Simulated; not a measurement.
## Cu2Se (Fm-3m): phonons and vibrational spectra

Task: relax Cu2Se (Fm-3m), then find its harmonic phonons.

Calculated with an electronic-structure code; DFT PBEsol, scalar-relativistic, plane waves, PAW; PAW set soft_1.

This is a report of a sequence of runs, with most program output left out.

## Step 1: Set-up

The structure is cubic, space group Fm-3m (No. 225). The conventional cell has a = 5.802 Å, b = 5.802 Å, c = 5.802 Å, α = 90.00°, β = 90.00°, γ = 90.00°. Nearest to Cu lie 4 Se at 2.51 Å. Nearest to Se lie 8 Cu at 2.51 Å. Farther neighbours and most contacts between anions are not listed.

As a file:

```cif
data_structure
_symmetry_space_group_name_H-M 'Fm-3m'
_symmetry_Int_Tables_number 225
_cell_length_a 5.8020
_cell_length_b 5.8020
_cell_length_c 5.8020
_cell_angle_alpha 90.000
_cell_angle_beta 90.000
_cell_angle_gamma 90.000
_cell_volume 195.32
loop_
_atom_site_label
_atom_site_type_symbol
_atom_site_symmetry_multiplicity
_atom_site_Wyckoff_symbol
_atom_site_fract_x
_atom_site_fract_y
_atom_site_fract_z
_atom_site_occupancy
Cu1 Cu 8 c 0.25000 0.25000 0.75000 1
Se1 Se 4 a 0.00000 0.00000 0.00000 1
```

## Step 2: Relaxation

The cell and atoms are relaxed, since residual forces and stress would shift the frequencies.

Input file input.yaml:

```yaml
crystal:
  lattice:
    - [0.0, 2.901009, 2.901009]
    - [2.901009, 0.0, 2.901009]
    - [2.901009, 2.901009, 0.0]
  atoms:
    - { symbol: Cu, position: [0.75, 0.75, 0.75] }
    - { symbol: Cu, position: [0.25, 0.25, 0.25] }
    - { symbol: Se, position: [0.0, 0.0, 0.0] }
kpoints:
  mp_grid: { grid: [12, 12, 12] }
hamiltonian:
  xc: pbesol
  pseudopotentials: { kind: paw, paw: { folder: soft_1 }, xc_functional: pbe }
scf:
  occupations: { method: gaussian, width: 0.1 }
output:
  forces: true
  stress: true
  eigenvalues: true
relax:
  adjacent_minimum: "off"
  f_tol: 0.005
  max_steps: 80
  cell: { stress_tol: 0.05 }
```

On the command line:

```console
dft run input.yaml --threads 4 --pin off --max-ram 10240MiB --backend cpu --events-out ev --progress --plain --runs-dir out
```

It took 9.5 s on 4 threads of Arm Neoverse V1, shared host; peak memory 0.43 GiB.

Relaxation path:

| step | energy less that of the first step (eV) | largest force component (eV/Å) | pressure (GPa) | volume (Å³) |
| --- | --- | --- | --- | --- |
| 1 | 0.0000 | 0.0000 | -3.91 | 48.83 |
| 2 | -0.0250 | 0.0000 | -1.30 | 47.38 |
| 3 | -0.0281 | 0.0000 | 0.13 | 46.68 |
| 4 | -0.0281 | 0.0000 | 0.00 | 46.75 |
| 5* | -0.0265 | 0.0000 | 0.00 | 46.75 |

Relaxation steps marked * repeat the geometry before them on a plane-wave basis chosen anew for their cell, so energy and pressure can jump there.

The run keeps the 48 symmetry operations that it works with, so distortions that break them were not tested.

| conventional cell, symmetrised | before | after | change |
| --- | --- | --- | --- |
| a (Å) | 5.802 | 5.718 | -1.4 % |
| b (Å) | 5.802 | 5.718 | -1.4 % |
| c (Å) | 5.802 | 5.718 | -1.4 % |
| volume (Å³/atom) | 16.28 | 15.58 | -4.3 % |

Final coordinates:

```xyz
3
Lattice="0.0000 2.8592 2.8592 2.8592 0.0000 2.8592 2.8592 2.8592 0.0000" Properties=species:S:1:pos:R:3 pbc="T T T"
Cu    4.2887    4.2887    4.2887
Cu    1.4296    1.4296    1.4296
Se    0.0000    0.0000    0.0000
```

This step gave:

| Item | Value |
| --- | --- |
| pressure | 0.004697 GPa |
| volume per atom | 15.58 Å³ |
| gap on the k-mesh | 0 eV |

In this step the volume went from 16.28 to 15.58 Å³/atom.

## Step 3: Relaxing to small forces for the phonons

Phonons need a cell at rest on their own settings, so the relaxation is repeated with tight tolerances on forces and stress, using the mesh and the filling of the phonon run that follows.

input.yaml, the sections that differ from step 2:

```yaml
crystal:
  lattice:
    - [0.0, 2.8591522412, 2.8591522412]
    - [2.8591522412, 0.0, 2.8591522412]
    - [2.8591522412, 2.8591522412, 0.0]
  atoms:
    - { symbol: Cu, position: [0.75, 0.75, 0.75] }
    - { symbol: Cu, position: [0.25, 0.25, 0.25] }
    - { symbol: Se, position: [0.0, 0.0, 0.0] }
scf:
  occupations: { method: methfessel_paxton, width: 0.2 }
relax:
  adjacent_minimum: "off"
  f_tol: 0.001
  max_steps: 60
  cell: { stress_tol: 0.01 }
# kpoints, hamiltonian, output: as in step 2
```

The job ended after 4.2 s (4 threads; peak memory 0.43 GiB).

Little changed from the start: no atom moved by 0.005 Å and no cell edge by 0.1 %.

Numbers from this step:

```
pressure : 0.003466 GPa
```

The forces vanish by symmetry and the pressure is 0.003 GPa, within the tolerances set. The cell now holds 15.58 Å³/atom.

## Step 4: Linear response at the zone centre

The zone centre comes first: it holds the modes that light can see, as far as symmetry allows. No field response is asked, since the mesh shows no gap.

Changes to input.yaml since step 3:

```diff
@@ -17,9 +17,4 @@
 output:
-  forces: true
-  stress: true
   eigenvalues: true
-relax:
-  adjacent_minimum: "off"
-  f_tol: 0.001
-  max_steps: 60
-  cell: { stress_tol: 0.01 }
+phonons:
+  method: dfpt
```

Wall time 25 s (4 threads); peak memory 1 GiB; 93 s of CPU time.

This step gave:

```
sum-rule residual before enforcement                    : 6.30e-5 eV/Å²
point group                                             : m-3m
highest optical mode at the zone centre (no LO-TO term) : 106.3 cm⁻¹
lowest optical zone-centre mode                         : 96.39 cm⁻¹
```

Patterns of degenerate modes are one choice out of their space. Modes at Γ, with each element's share of the kinetic energy:

| mode | frequency (cm⁻¹) | symmetry | Cu % | Se % |
| --- | --- | --- | --- | --- |
| 1 | 0.0 | acoustic | 62 | 38 |
| 2 | 0.0 | acoustic | 62 | 38 |
| 3 | 0.0 | acoustic | 62 | 38 |
| 4 | 96.4 | T1u | 38 | 62 |
| 5 | 96.4 | T1u | 38 | 62 |
| 6 | 96.4 | T1u | 38 | 62 |
| 7 | 106.3 | T2g | 100 | 0 |
| 8 | 106.3 | T2g | 100 | 0 |
| 9 | 106.3 | T2g | 100 | 0 |

Displacements in mode 5 (96.4 cm⁻¹), the largest set to 1:
```
Cu1  0.05 -0.62 -0.30
Cu2  0.05 -0.62 -0.30
Se3 -0.09  1.00  0.48
```

Displacements in mode 7 (106.3 cm⁻¹), the largest set to 1:
```
Cu1 -0.01  0.03 -1.00
Cu2  0.01 -0.03  1.00
Se3  0.00  0.00  0.00
```

Before it was imposed, the acoustic sum rule was missed by 6.3e-5 eV/Å². Small misses are needed for a sound result but don't prove that mesh and cutoff are converged. The lowest optical mode is real, 96.4 cm⁻¹.

## Step 5: Phonons on a q mesh

Stability and thermal properties need the whole zone. Linear response on a 4×4×4 q mesh gives force constants as far as a supercell of that size would.

Changes to input.yaml since step 4:

```diff
@@ -20 +20,8 @@
   method: dfpt
+  qmesh: [4, 4, 4]
+  temperatures: { t_max: 1000, t_step: 50 }
+  qpath:
+    path:
+      - [[0.0, 0.0, 0.0], [0.5, 0.0, 0.5], [0.625, 0.25, 0.625]]
+      - [[0.375, 0.375, 0.75], [0.0, 0.0, 0.0], [0.5, 0.5, 0.5], [0.5, 0.25, 0.75], [0.5, 0.0, 0.5]]
+    npoints: 10
```

The job ended after 14 min (4 threads; peak memory 6 GiB; 56 min of CPU time).

Numbers from this step:

| Property | Result |
| --- | --- |
| sum-rule residual before enforcement | 6.22e-5 eV/Å² |
| lowest frequency on the path | -63.99 cm⁻¹ |
| highest frequency on the path or at a solved wavevector | 202.1 cm⁻¹ |
| lowest mode on the q mesh (acoustic modes at Γ apart) | -63.99 cm⁻¹ |

Frequencies (cm⁻¹) solved at each irreducible wavevector; negative means imaginary. Frequencies by wavevector, by row:

| q in reciprocal lattice units | star | mode 1 | mode 2 | mode 3 | mode 4 | mode 5 | mode 6 | mode 7 | mode 8 | mode 9 |
| --- | --- | --- | --- | --- | --- | --- | --- | --- | --- | --- |
| 0 0 0 | 1 | 0 | 0 | 0 | 96.4 | 96.4 | 96.4 | 106.3 | 106.3 | 106.3 |
| 0 0 0.25 | 8 | -21.6 | -21.6 | 69.1 | 100.7 | 100.7 | 103.6 | 138.2 | 138.2 | 181.2 |
| 0 0 -0.5 | 4 | -42.7 | -42.7 | 41.3 | 101.2 | 101.2 | 125.8 | 154.8 | 154.8 | 202.1 |
| 0 0.25 0.25 | 6 | -29.3 | -29.3 | 92.3 | 95.1 | 95.1 | 99.5 | 163.5 | 163.5 | 175.3 |
| 0 0.25 -0.5 | 24 | -49.3 | 6.7 | 69 | 93.2 | 99 | 118.8 | 175.8 | 183 | 198.2 |
| 0 0.25 -0.25 | 12 | -34 | 42.5 | 57.1 | 89.2 | 101.9 | 115.2 | 161.3 | 183 | 195.1 |
| 0 -0.5 -0.5 | 3 | -64 | -64 | 86.9 | 99.4 | 99.4 | 123 | 187.9 | 187.9 | 191 |
| 0.25 -0.5 -0.25 | 6 | -45.8 | 54.3 | 54.3 | 79.2 | 106.5 | 116.9 | 192.8 | 192.8 | 193.5 |

Interpolated from a 4×4×4 q mesh. The phonon branches at the labelled points (cm⁻¹):

| point | branch 1 | branch 2 | branch 3 | branch 4 | branch 5 | branch 6 | branch 7 | branch 8 | branch 9 |
| --- | --- | --- | --- | --- | --- | --- | --- | --- | --- |
| Γ | 0 | 0 | 0 | 96 | 96 | 96 | 106 | 106 | 106 |
| halfway | -29 | -29 | 92 | 95 | 95 | 100 | 164 | 164 | 175 |
| X | -64 | -64 | 87 | 99 | 99 | 123 | 188 | 188 | 191 |
| halfway | -62 | -52 | 83 | 96 | 100 | 121 | 186 | 192 | 192 |
| U | -56 | -20 | 71 | 92 | 101 | 119 | 182 | 193 | 198 |
| jump to K | -56 | -20 | 71 | 92 | 101 | 119 | 182 | 193 | 198 |
| halfway | -22 | 34 | 68 | 90 | 103 | 109 | 145 | 168 | 184 |
| Γ | 0 | 0 | 0 | 96 | 96 | 96 | 106 | 106 | 106 |
| halfway | -22 | -22 | 69 | 101 | 101 | 104 | 138 | 138 | 181 |
| L | -43 | -43 | 41 | 101 | 101 | 126 | 155 | 155 | 202 |
| halfway | -42 | 39 | 44 | 90 | 102 | 120 | 172 | 180 | 201 |
| W | -46 | 54 | 54 | 79 | 106 | 117 | 193 | 193 | 194 |
| halfway | -55 | -43 | 82 | 87 | 104 | 120 | 190 | 191 | 193 |
| X | -64 | -64 | 87 | 99 | 99 | 123 | 188 | 188 | 191 |

Tetrahedra on a 20×20×20 mesh, mean over bins of 5 cm-1. Interpolated from a 4×4×4 q mesh. Phonon density of states against wavenumber; read off at these points:

wavenumber (cm⁻¹), phonon density of states (1/cm⁻¹/cell) and a bar:
```
      -62      0.004 
      -52      0.020 ###
      -42      0.056 #########
      -38      0.036 ######
      -28      0.020 ###
      -18      0.013 ##
       -8      0.009 #
        2      0.010 #
       12      0.014 ##
       18      0.019 ###
       28      0.016 ##
       38      0.014 ##
       48      0.021 ###
       58      0.024 ###
       68      0.034 #####
       72      0.020 ###
       82      0.031 #####
       92      0.099 #################
      102      0.169 ##############################
      112      0.026 ####
      118      0.111 ###################
      122      0.034 #####
      128      0.005 
      138      0.008 #
      148      0.015 ##
      158      0.033 #####
      168      0.040 ######
      178      0.052 #########
      182      0.061 ##########
      192      0.077 #############
      202      0.035 ######
```

The partial phonon density of states has structure finer than the step of the table below, so its rows give means over 10 cm⁻¹, whole bins alone (the curve runs from -73.5 to 218 cm⁻¹). Peaks (cm⁻¹: height): Cu -42.4: 0.0374, 100.7: 0.156, 119.1: 0.0979; Se -42.4: 0.0171, 192.5: 0.0653.

Phonopy on the run's constants, 17x17x17 mesh, Gaussian sigma 2.1 cm-1. Interpolated from a 4×4×4 q mesh. Partial phonon density of states against wavenumber; means over each step; values in 1/cm⁻¹/cell:

| wavenumber (cm⁻¹) | Cu | Se |
| --- | --- | --- |
| -60 | 0.00644 | 0.00294 |
| -50 | 0.0195 | 0.00859 |
| -40 | 0.0306 | 0.0140 |
| -30 | 0.0164 | 0.00741 |
| -20 | 0.0124 | 0.00545 |
| -10 | 0.00570 | 0.00266 |
| 0 | 0.00210 | 0.00102 |
| 10 | 0.00828 | 0.00365 |
| 20 | 0.0156 | 0.00600 |
| 30 | 0.0121 | 0.00397 |
| 40 | 0.0145 | 0.00366 |
| 50 | 0.0187 | 0.00396 |
| 60 | 0.0203 | 0.00415 |
| 70 | 0.0221 | 0.00425 |
| 80 | 0.0244 | 0.00135 |
| 90 | 0.0725 | 0.00184 |
| 100 | 0.119 | 0.00151 |
| 110 | 0.0380 | 0.00121 |
| 120 | 0.0642 | 0.00205 |
| 130 | 0.00433 | 0.00350 |
| 140 | 0.00342 | 0.00615 |
| 150 | 0.00633 | 0.0126 |
| 160 | 0.0106 | 0.0228 |
| 170 | 0.0124 | 0.0297 |
| 180 | 0.0150 | 0.0412 |
| 190 | 0.0150 | 0.0594 |
| 200 | 0.00971 | 0.0439 |
| 210 | 1.8e-4 | 9.0e-4 |

Symmetry leaves 8 wavevectors to solve. The lowest mode among them, the acoustic zeros apart, lies at q = (0, -0.5, -0.5) and is imaginary, 64.0i cm⁻¹, so the energy falls along it.

## Step 6: Isotope substitution, element Cu, natural mass 63.546 amu

An isotope changes the mass and not the force constants, so no new electronic calculation is needed; the shifts show which modes move this element.

The same force constants with the mass of Cu changed from 63.546 to 64.928 u (phonopy, no LO-TO term). Both lists are sorted by frequency; levels can cross, so a row need not hold one and the same mode. Modes under 3 cm⁻¹ are left out. Isotope shifts, by row:

| q | rank | natural mass (cm⁻¹) | changed mass (cm⁻¹) |
| --- | --- | --- | --- |
| 0 0 0 | 4 | 96.39 | 96 |
| 0 0 0 | 5 | 96.39 | 96 |
| 0 0 0 | 6 | 96.39 | 96 |
| 0 0 0 | 7 | 106.3 | 105.2 |
| 0 0 0 | 8 | 106.3 | 105.2 |
| 0 0 0 | 9 | 106.3 | 105.2 |
| 0 0 0.25 | 1 | -21.55 | -21.4 |
| 0 0 0.25 | 2 | -21.55 | -21.4 |
| 0 0 0.25 | 3 | 69.13 | 68.55 |
| 0 0 0.25 | 4 | 100.7 | 99.61 |
| 0 0 0.25 | 5 | 100.7 | 99.61 |
| 0 0 0.25 | 6 | 103.6 | 102.5 |
| 0 0 0.25 | 7 | 138.2 | 137.7 |
| 0 0 0.25 | 8 | 138.2 | 137.7 |
| 0 0 0.25 | 9 | 181.2 | 180.7 |
| 0 0 -0.5 | 1 | -42.66 | -42.36 |
| 0 0 -0.5 | 2 | -42.66 | -42.36 |
| 0 0 -0.5 | 3 | 41.26 | 40.88 |
| 0 0 -0.5 | 4 | 101.2 | 100.1 |
| 0 0 -0.5 | 5 | 101.2 | 100.1 |
| 0 0 -0.5 | 6 | 125.8 | 124.4 |
| 0 0 -0.5 | 7 | 154.8 | 154.2 |
| 0 0 -0.5 | 8 | 154.8 | 154.2 |
| 0 0 -0.5 | 9 | 202.1 | 201.8 |
| 0 0.25 0.25 | 1 | -29.26 | -29.04 |
| 0 0.25 0.25 | 2 | -29.26 | -29.04 |
| 0 0.25 0.25 | 3 | 92.29 | 91.48 |
| 0 0.25 0.25 | 4 | 95.11 | 94.1 |
| 0 0.25 0.25 | 5 | 95.11 | 94.1 |
| 0 0.25 0.25 | 6 | 99.49 | 98.43 |
| 0 0.25 0.25 | 7 | 163.5 | 162.9 |
| 0 0.25 0.25 | 8 | 163.5 | 162.9 |
| 0 0.25 0.25 | 9 | 175.3 | 175 |

A mode of this element alone would shift by -1.07 %. The highest zone-centre frequency without the field goes from 106.3 to 105.2 cm⁻¹ (-1.1 %). The product of the frequency ratios over all optical modes at Γ is 0.956; the product rule, (m/m′)^(3k/2) (M′/M)^(3/2) with k = 2 such atoms and M the mass of the cell, gives 0.956.

## Step 7: Isotope substitution, element Se, natural mass 78.971 amu

The same for Se, from 78.97 to 81.92 u.

A mode of this element alone would shift by -1.81 %. The highest zone-centre frequency without the field goes from 106.3 to 106.3 cm⁻¹ (+0.0 %). The product of the frequency ratios over all optical modes at Γ is 0.967; the product rule, (m/m′)^(3k/2) (M′/M)^(3/2) with k = 1 such atoms and M the mass of the cell, gives 0.967.

## Step 8: Outcome

| Item | Value |
| --- | --- |
| space group after relaxation (within 0.01 Å) | Fm-3m |
| volume per atom | 15.6 Å³ |
| electronic character | no gap on this mesh |
| highest optical mode at the zone centre (no LO-TO term) | 106 cm⁻¹ |
| lowest optical zone-centre mode | 96.4 cm⁻¹ |
| lowest mode on the q mesh (acoustic modes at Γ apart) | -64.0 cm⁻¹ |
| highest frequency on the path or at a solved wavevector | 202 cm⁻¹ |
| imaginary modes on the 4×4×4 q mesh | yes |

**Reading.** Modes are clearly imaginary (beyond 10i cm⁻¹) at 7 of the 8 irreducible wavevectors, most at q = (0, -0.5, -0.5) (64.0i cm⁻¹), so this structure is not a minimum of the energy. The optical modes at Γ span 96 to 106 cm⁻¹. The highest mode in this list at Γ, 106.3 cm⁻¹, is mostly motion of Cu (100 % of the kinetic energy). With no gap, or one that is small against the smearing, the frequencies hang on the k mesh and the smearing, most of all near Kohn anomalies. The PAW files were made for PBE and serve the other functionals too. These are harmonic frequencies at zero temperature: anharmonic shifts, linewidths and thermal expansion are left out.

[Logs are printed without paths, hosts, clocks, repeated set-up lines and the standing remarks that a program may print on its own settings, such as how far it seeks lower states.]

[Hosts, paths, dates, database ids (printed as entryN), source tags and the programs' standing remarks are cut or masked in the printed files.]
